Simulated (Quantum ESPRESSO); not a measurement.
# The (110) face of bcc Rb (4-atom slab): surface electronic structure, part 9 of 9

Aim: the bands that angle-resolved photoemission would see on the (110) face of bcc Rb (4-atom slab), and the vacuum level.

Quantum ESPRESSO 7.5; DFT, PBEsol, plane waves, ultrasoft GBRV pseudopotentials, scalar-relativistic (the session's first sound run).

So far, work function, upper face (eV): step 7 (planar potential and vacuum level) 2.28; step 11 (LDA ultrasoft GBRV, potentials gbrv-LDA-1.5) 2.41.

## Step 12: With LDA

Level of this step: DFT, LDA, plane waves, ultrasoft GBRV pseudopotentials, scalar-relativistic (Quantum ESPRESSO).

The run is repeated with LDA on the same cell, to see how much the levels hang on the functional.

The input, bands.in:

```
&control
  calculation = 'bands'
  prefix = 'pes'
  outdir = './tmp'
  pseudo_dir = './pp'
  verbosity = 'high'
/
&system
  ibrav = 0
  nat = 4
  ntyp = 1
  ecutwfc = 40.0
  ecutrho = 200.0
  occupations = 'smearing'
  nbnd = 36
  smearing = 'fd'
  degauss = 0.00367
/
&electrons
  conv_thr = 4e-09
  mixing_beta = 0.3
  electron_maxstep = 120
  mixing_mode = 'local-TF'
  diago_full_acc = .true.
/
ATOMIC_SPECIES
Rb 85.4678 rb_lda_v1.uspp.F.UPF
CELL_PARAMETERS angstrom
 4.854072150 0.000000000 0.000000000
 -6.472094580 4.576462910 0.000000000
 0.000000000 0.000000000 27.889998680
ATOMIC_POSITIONS crystal
Rb 0.000000000 0.000000000 0.713158850
Rb -0.000000200 0.500000000 0.571052950
Rb 0.000000000 0.000000000 0.428947070
Rb -0.000000200 0.500000000 0.286841160
K_POINTS crystal
40
 0.50000000 0.00000000 0.00000000 1
 0.45833333 0.00000000 0.00000000 1
 0.41666667 0.00000000 0.00000000 1
 0.37500000 0.00000000 0.00000000 1
 0.33333333 0.00000000 0.00000000 1
 0.29166667 0.00000000 0.00000000 1
 ! [... 32 more points ...]
 0.05000000 0.05000000 0.00000000 1
 0.02500000 0.02500000 0.00000000 1
```

The run is started by

```sh
$ OMP_NUM_THREADS=1 mpirun -n 8 pw.x -nk 8 -in bands.in > bands.out
```

Log:

```text
[banner, memory and clock lines left out]
Program PWSCF v.7.5 starts

          URL

     Atomic positions and unit cell read from directory:
     ./tmp/pes.save/

     Message from routine setup:
     using ibrav=0 with symmetry is DISCOURAGED, use correct ibrav instead

     G-vector sticks info

     bravais-lattice index     =            0
     lattice parameter (alat)  =       9.1729  a.u.
     unit-cell volume          =    4181.0106 (a.u.)^3
     number of atoms/cell      =            4
     number of atomic types    =            1
     number of electrons       =        36.00
     number of Kohn-Sham states=           36
     kinetic-energy cutoff     =      40.0000  Ry
     charge density cutoff     =     200.0000  Ry
     Exchange-correlation= SLA  PZ   NOGX NOGC
                           (   1   1   0   0   0   0   0)

     celldm(1)=   9.172867  celldm(2)=   0.000000  celldm(3)=   0.000000
     celldm(4)=   0.000000  celldm(5)=   0.000000  celldm(6)=   0.000000

     crystal axes: (cart. coord. in units of alat)
               a(1) = (   1.000000   0.000000   0.000000 )
               a(2) = (  -1.333333   0.942809   0.000000 )
               a(3) = (   0.000000   0.000000   5.745691 )

     reciprocal axes: (cart. coord. in units 2 pi/alat)
               b(1) = (  1.000000  1.414213 -0.000000 )
               b(2) = (  0.000000  1.060660  0.000000 )
               b(3) = (  0.000000 -0.000000  0.174043 )

     PseudoPot. # 1 for Rb read from file:
     ./pp/rb_lda_v1.uspp.F.UPF
     Pseudo is Ultrasoft + core correction, Zval =  9.0
     Generated by new atomic code, or converted to UPF format
     Using radial grid of  881 points,  6 beta functions with:
                l(1) =   0
                l(2) =   0
                l(3) =   1
                l(4) =   1
                l(5) =   2
                l(6) =   2
     Q(r) pseudized with  8 coefficients,  rinner =    1.900   1.900   1.900
                                                       1.900   1.900

     atomic species   valence    mass     pseudopotential
     Rb                9.00    85.46780     Rb( 1.00)

      4 Sym. Ops., with inversion, found ( 2 have fractional translation)

                                    s                        frac. trans.

      isym =  1     identity

 cryst.   s( 1) = (     1          0          0      )
                  (     0          1          0      )
                  (     0          0          1      )

 cart.    s( 1) = (  1.0000000  0.0000000  0.0000000 )
                  (  0.0000000  1.0000000  0.0000000 )
                  (  0.0000000  0.0000000  1.0000000 )

      isym =  2     180 deg rotation - cart. axis [0,0,1]

 cryst.   s( 2) = (    -1          0          0      )
                  (     0         -1          0      )
                  (     0          0          1      )

 cart.    s( 2) = ( -1.0000000 -0.0000000  0.0000000 )
                  (  0.0000000 -1.0000000  0.0000000 )
                  (  0.0000000  0.0000000  1.0000000 )

      isym =  3     inversion

 cryst.   s( 3) = (    -1          0          0      )    f =(  0.0000002 )
                  (     0         -1          0      )       ( -0.5000000 )
                  (     0          0         -1      )       ( -0.0000000 )

 cart.    s( 3) = ( -1.0000000 -0.0000000  0.0000000 )    f =(  0.6666667 )
                  (  0.0000000 -1.0000000  0.0000000 )       ( -0.4714045 )
                  (  0.0000000  0.0000000 -1.0000000 )       ( -0.0000001 )

      isym =  4     inv. 180 deg rotation - cart. axis [0,0,1]

 cryst.   s( 4) = (     1          0          0      )    f =( -0.0000002 )
                  (     0          1          0      )       (  0.5000000 )
                  (     0          0         -1      )       ( -0.0000000 )

 cart.    s( 4) = (  1.0000000  0.0000000  0.0000000 )    f =( -0.6666667 )
                  (  0.0000000  1.0000000  0.0000000 )       (  0.4714045 )
                  (  0.0000000  0.0000000 -1.0000000 )       ( -0.0000001 )

   Cartesian axes

     site n.     atom                  positions (alat units)
         1        Rb     tau(   1) = (   0.0000000   0.0000000   4.0975904  )
         2        Rb     tau(   2) = (  -0.6666667   0.4714045   3.2810938  )
         3        Rb     tau(   3) = (   0.0000000   0.0000000   2.4645973  )
         4        Rb     tau(   4) = (  -0.6666667   0.4714045   1.6481007  )

   Crystallographic axes

     site n.     atom                  positions (cryst. coord.)
         1        Rb     tau(   1) = (  0.0000000  0.0000000  0.7131589  )
         2        Rb     tau(   2) = ( -0.0000002  0.5000000  0.5710530  )
         3        Rb     tau(   3) = (  0.0000000  0.0000000  0.4289471  )
         4        Rb     tau(   4) = ( -0.0000002  0.5000000  0.2868412  )

     number of k points=    40  Fermi-Dirac smearing, width (Ry)=  0.0037
                       cart. coord. in units 2pi/alat
        k(    1) = (   0.5000000   0.7071066   0.0000000), wk =   0.0500000
        k(    2) = (   0.4583333   0.6481811   0.0000000), wk =   0.0500000
        k(    3) = (   0.4166667   0.5892555   0.0000000), wk =   0.0500000
        k(    4) = (   0.3750000   0.5303300   0.0000000), wk =   0.0500000
        k(    5) = (   0.3333333   0.4714044   0.0000000), wk =   0.0500000
        k(    6) = (   0.2916667   0.4124789   0.0000000), wk =   0.0500000
        k(    7) = (   0.2500000   0.3535533   0.0000000), wk =   0.0500000
        k(    8) = (   0.2083333   0.2946278   0.0000000), wk =   0.0500000
        k(    9) = (   0.1666667   0.2357022   0.0000000), wk =   0.0500000
        k(   10) = (   0.1250000   0.1767767   0.0000000), wk =   0.0500000
        k(   11) = (   0.0833333   0.1178511   0.0000000), wk =   0.0500000
        k(   12) = (   0.0416667   0.0589256   0.0000000), wk =   0.0500000
        k(   13) = (   0.0000000   0.0000000   0.0000000), wk =   0.0500000
        k(   14) = (   0.0000000   0.0662913   0.0000000), wk =   0.0500000
        k(   15) = (   0.0000000   0.1325825   0.0000000), wk =   0.0500000
        k(   16) = (   0.0000000   0.1988738   0.0000000), wk =   0.0500000
[...]
cryst. coord.
[...]
k(   33) = (   0.2000000   0.2000000   0.0000000), wk =   0.0500000
        k(   34) = (   0.1750000   0.1750000   0.0000000), wk =   0.0500000
        k(   35) = (   0.1500000   0.1500000   0.0000000), wk =   0.0500000
        k(   36) = (   0.1250000   0.1250000   0.0000000), wk =   0.0500000
        k(   37) = (   0.1000000   0.1000000   0.0000000), wk =   0.0500000
        k(   38) = (   0.0750000   0.0750000   0.0000000), wk =   0.0500000
        k(   39) = (   0.0500000   0.0500000   0.0000000), wk =   0.0500000
        k(   40) = (   0.0250000   0.0250000   0.0000000), wk =   0.0500000

     Dense  grid:   199847 G-vectors     FFT dimensions: (  45,  72, 240)

     Smooth grid:   143007 G-vectors     FFT dimensions: (  40,  64, 216)

     Dynamical RAM for                 wfc:       9.81 MB

     Dynamical RAM for     wfc (w. buffer):       9.81 MB

     Dynamical RAM for           str. fact:       3.05 MB

     Dynamical RAM for           local pot:       0.00 MB

     Dynamical RAM for          nlocal pot:      19.62 MB

     Dynamical RAM for                qrad:       1.14 MB

     Dynamical RAM for          rho,v,vnew:      26.95 MB

     Dynamical RAM for           G-vectors:      12.53 MB

     Dynamical RAM for          h,s,v(r/c):       0.24 MB

     Dynamical RAM for          <psi|beta>:       0.04 MB

     Dynamical RAM for                 psi:      19.62 MB

     Dynamical RAM for                hpsi:      19.62 MB

     Dynamical RAM for                spsi:      19.62 MB

     Dynamical RAM for      wfcinit/wfcrot:      19.65 MB

     Dynamical RAM for           addusdens:      75.09 MB

     The potential is recalculated from file :
     ./tmp/pes.save/charge-density

     negative rho (up, down):  2.542E-01 0.000E+00
     Starting wfcs are   40 randomized atomic wfcs

     Band Structure Calculation
     Davidson diagonalization with overlap

     Computing kpt #:     1  of     5 on this pool

     Computing kpt #:     2  of     5 on this pool

     Computing kpt #:     3  of     5 on this pool

     Computing kpt #:     4  of     5 on this pool

     Computing kpt #:     5  of     5 on this pool

     ethr =  1.11E-11,  avg # of iterations = 69.5

     End of band structure calculation

          k = 0.5000 0.7071 0.0000 ( 17886 PWs)   bands (ev):

   -28.9161 -28.9161 -28.7297 -28.7277 -13.0425 -13.0424 -13.0099 -13.0096
   -13.0007 -13.0006 -12.8730 -12.8574 -12.8392 -12.8247 -12.8182 -12.7855
     0.4326   0.7926   0.9914   1.0771   1.2360   1.2487   1.3851   1.8802
     1.8936   2.6389   2.7266   2.9129   2.9448   3.0221   3.2576   3.3151
     3.6505   3.7628   3.9289   3.9353

          k = 0.4583 0.6482 0.0000 ( 17856 PWs)   bands (ev):

   -28.9162 -28.9162 -28.7297 -28.7278 -13.0408 -13.0407 -13.0100 -13.0098
   -13.0012 -13.0012 -12.8712 -12.8558 -12.8397 -12.8273 -12.8157 -12.7860
     0.4784   0.8367   1.0035   1.0927   1.2648   1.2714   1.3567   1.8996
     1.9153   2.3597   2.5089   2.7170   3.0074   3.0272   3.2861   3.4862
     3.6306   3.6986   3.9104   4.0962

          k = 0.4167 0.5893 0.0000 ( 17872 PWs)   bands (ev):

   -28.9164 -28.9164 -28.7298 -28.7281 -13.0358 -13.0358 -13.0104 -13.0104
   -13.0026 -13.0025 -12.8659 -12.8513 -12.8409 -12.8316 -12.8115 -12.7877
     0.6129   0.9649   1.0406   1.1393   1.2180   1.3086   1.3383   1.9574
     1.9814   1.9828   2.1162   2.4928   2.7668   2.8843   3.2912   3.5841
     3.6037   3.8662   4.1148   4.1506

          k = 0.3750 0.5303 0.0000 ( 17872 PWs)   bands (ev):

   -28.9167 -28.9166 -28.7299 -28.7286 -13.0280 -13.0280 -13.0113 -13.0111
   -13.0041 -13.0038 -12.8575 -12.8442 -12.8422 -12.8354 -12.8072 -12.7903
     0.8267   0.9051   1.1043   1.1519   1.1613   1.2166   1.4454   1.6991
     1.8387   2.0520   2.0947   2.3337   2.3787   2.7519   3.2975   3.5412
     3.7301   4.0214   4.0973   4.1283

          k = 0.3333 0.4714 0.0000 ( 17836 PWs)   bands (ev):

[...]
3.6693   3.9176   4.0018   4.1762

          k = 0.2917 0.4125 0.0000 ( 17821 PWs)   bands (ev):

[...]
3.5805   3.5908   4.1357   4.1721

          k = 0.2500 0.3536 0.0000 ( 17811 PWs)   bands (ev):

[...]
3.4259   3.6993   4.0353   4.0659

          k = 0.2083 0.2946 0.0000 ( 17811 PWs)   bands (ev):

[...]
3.5567   3.8884   3.9083   4.1043

          k = 0.1667 0.2357 0.0000 ( 17843 PWs)   bands (ev):

[...]
3.6437   4.0855   4.0898   4.1298

          k = 0.1250 0.1768 0.0000 ( 17859 PWs)   bands (ev):

[...]
3.9162   4.0656   4.1759   4.3832

          k = 0.0833 0.1179 0.0000 ( 17855 PWs)   bands (ev):

[...]
4.1451   4.2781   4.3015   4.5152

          k = 0.0417 0.0589 0.0000 ( 17833 PWs)   bands (ev):

[...]
4.1543   4.3974   4.4167   4.4651

          k = 0.0000 0.0000 0.0000 ( 17831 PWs)   bands (ev):

[...]
4.1900   4.3315   4.3887   4.4620

          k = 0.0000 0.0663 0.0000 ( 17847 PWs)   bands (ev):

[...]
4.1535   4.3164   4.3168   4.3590

          k = 0.0000 0.1326 0.0000 ( 17863 PWs)   bands (ev):

[...]
4.1323   4.2162   4.2820   4.2828

          k = 0.0000 0.1989 0.0000 ( 17866 PWs)   bands (ev):

[...]
4.1992   4.2110   4.3091   4.3190

[...]
k = 0.2000 0.4950 0.0000 ( 17867 PWs)   bands (ev):

[...]
3.6130   3.8434   3.9054   4.2316

          k = 0.1750 0.4331 0.0000 ( 17844 PWs)   bands (ev):

[...]
3.6122   3.7560   4.0945   4.2001

          k = 0.1500 0.3712 0.0000 ( 17839 PWs)   bands (ev):

[...]
3.6372   3.9118   4.0831   4.1466

          k = 0.1250 0.3094 0.0000 ( 17826 PWs)   bands (ev):

[...]
3.7164   3.9535   4.1377   4.2070

          k = 0.1000 0.2475 0.0000 ( 17831 PWs)   bands (ev):

[...]
3.8946   4.0875   4.1436   4.3081

          k = 0.0750 0.1856 0.0000 ( 17854 PWs)   bands (ev):

[...]
4.0951   4.1467   4.1837   4.4489

          k = 0.0500 0.1237 0.0000 ( 17865 PWs)   bands (ev):

   -28.9203 -28.9203 -28.7340 -28.7317 -13.0254 -13.0249 -12.9682 -12.9680
   -12.9531 -12.9530 -12.8441 -12.8081 -12.7886 -12.7861 -12.7763 -12.7752
    -1.6613  -1.3175  -0.7521  -0.0597   0.9400   1.3338   1.8861   2.4546
     2.5810   2.6115   2.6599   2.9455   3.3524   3.4005   3.4509   3.8619
     4.1430   4.3176   4.3626   4.4702

          k = 0.0250 0.0619 0.0000 ( 17852 PWs)   bands (ev):

   -28.9205 -28.9205 -28.7343 -28.7319 -13.0267 -13.0259 -12.9630 -12.9629
   -12.9495 -12.9495 -12.8457 -12.8017 -12.7903 -12.7816 -12.7723 -12.7720
    -1.7688  -1.4221  -0.8543  -0.1630   0.8909   1.2641   1.8341   2.5621
     2.6011   2.6317   2.7990   3.1176   3.4521   3.4642   3.4980   3.8430
     4.1566   4.3845   4.3923   4.4448

     XML data file, pseudopotentials, collected wavefunctions

                                        0.00s GPU  (     324 calls)
```

It took 3.1 min on 8 MPI ranks of Arm Neoverse N1, shared host; 25 min of CPU time.

A(k,E), total over k along the path and E. Zero: Fermi level.

Ten even steps from '0' (0.0 eV⁻¹) to '9' (7.8 eV⁻¹), each cell a mean:
```
765655677432025687457555775321
843575455664344799743665555744
445656756655556633666667566565
478675222454554577576652222555
779843222246556434756532222455
776221222113434222354212222134
211211000123752222243210000226
000221222123233223202211221122
000022212221001221000222112220
000002222310000000000022222200
000000232100000000000002321000
000000000000000000000000000000
000000000000000000000000000000
000000000000000000000000000000
000000000000000000000000000000
000000000000000000000000000000
000000000000000000000000000000
000000000000000000000000000000
000000000000000000000000000000
000000000000000000000000000000
000000000000000000000000000000
000000000000000000000000000000
```
Columns: k along the path (Å⁻¹) from 0 to 4.22 (not evenly spaced); rows upwards: E (eV) from -7.7 to 3.60.

Peaks of A(k,E) at the labelled points: for each region the eleven nearest the zero at most, each over 6 % of that point's highest, and the highest may be left out; weight and spread sum the levels within three half widths or 0.3 eV, so near peaks share levels. Peaks of the spectral function, the first 40 of 114 rows:

```tsv
point	weight on	E (eV)	A (1/eV)	weight near the peak	rms spread of levels (eV)
(½,0)	total	0.34	4.474	1	0
(½,0)	total	0.7	5.432	3	0.119
(½,0)	total	0.96	8.123	5	0.169
(½,0)	total	1.14	10.28	5	0.138
(½,0)	total	1.8	8.35	2	0.007
(½,0)	total	2.62	7.609	4	0.127
(½,0)	total	2.84	10.85	5	0.143
(½,0)	total	3.18	8.345	3	0.127
(½,0)	top	0.34	0.707	0.144	0
(½,0)	top	0.7	1.632	0.729	0.131
(½,0)	top	0.98	1.846	1.218	0.183
(½,0)	top	1.14	2.442	1.027	0.122
(½,0)	top	1.8	3.722	0.92	0.007
(½,0)	top	2.56	1.851	1.11	0.131
(½,0)	top	2.84	3.266	1.359	0.141
(½,0)	top	3.2	1.805	0.654	0.134
(½,0)	middle	0.34	1.566	0.371	0
(½,0)	middle	0.9	2.062	1.233	0.14
(½,0)	middle	1.16	3.407	1.506	0.143
(½,0)	middle	1.78	0.239	0.025	0.007
(½,0)	middle	2.62	2.154	0.667	0.087
(½,0)	middle	2.92	1.766	1.285	0.223
(½,0)	middle	3.18	2.821	0.998	0.117
(½,0)	middle	3.56	1.907	0.604	0.07
Γ	total	-1.9	4.236	1	0
Γ	total	-1.56	4.26	1	0
Γ	total	-0.98	4.163	1	0
Γ	total	-0.3	4.087	1	0
Γ	total	0.78	4.278	1	0
Γ	total	1.14	4.318	1	0
Γ	total	1.72	4.286	1	0
Γ	total	2.48	9.416	4	0.121
Γ	total	2.76	5.795	4	0.121
Γ	total	3.1	5.259	3	0.135
Γ	total	3.38	10.66	4	0.14
Γ	top	-1.9	0.67	0.147	0
Γ	top	-1.56	1.399	0.339	0
Γ	top	-0.98	1.344	0.326	0
Γ	top	-0.3	0.873	0.211	0
Γ	top	0.78	1.286	0.302	0
```

Levels are drawn here with a half width of 0.08 eV, so heights of A(k,E) don't compare between steps with other widths.

## Step 13: Summary of results

```
work function : 2.28 eV
```

What this shows: The Fermi level of the (110) face of bcc Rb (4-atom slab) lies 2.28 eV below the vacuum. At 21.2 eV the valence spectrum has its highest listed peak within 10.8 eV at 0.2 eV (Rb 4d). The shell named is the one with most of the intensity, cross sections included, not always the one with most states there. In the main run, from 1486.7 eV towards hard X-rays the Rb 4s share grows by 29 points, as its cross section falls more slowly with photon energy than those of the shells it gains on. Small or evenly spaced maxima in the DOS and spectra can be ripples of the k-mesh or the slab's few quantum-well levels. The slab's own atoms span 11.9 Å, so bulk bands appear as a few quantum-well levels, and states of the two faces can mix.

[Logs are printed without paths, hosts, clocks, repeated set-up lines and the standing remarks that a program may print on its own settings, such as how far it seeks lower states.]

[Hosts, paths, dates, database ids (printed as entryN), source tags and the programs' standing remarks are cut or masked in the printed files.]

[Maps of the electrostatic potential energy from the unnamed code leave out the sawtooth potential of an applied field or a dipole correction, so their vacuum need not be flat; work functions include it.]
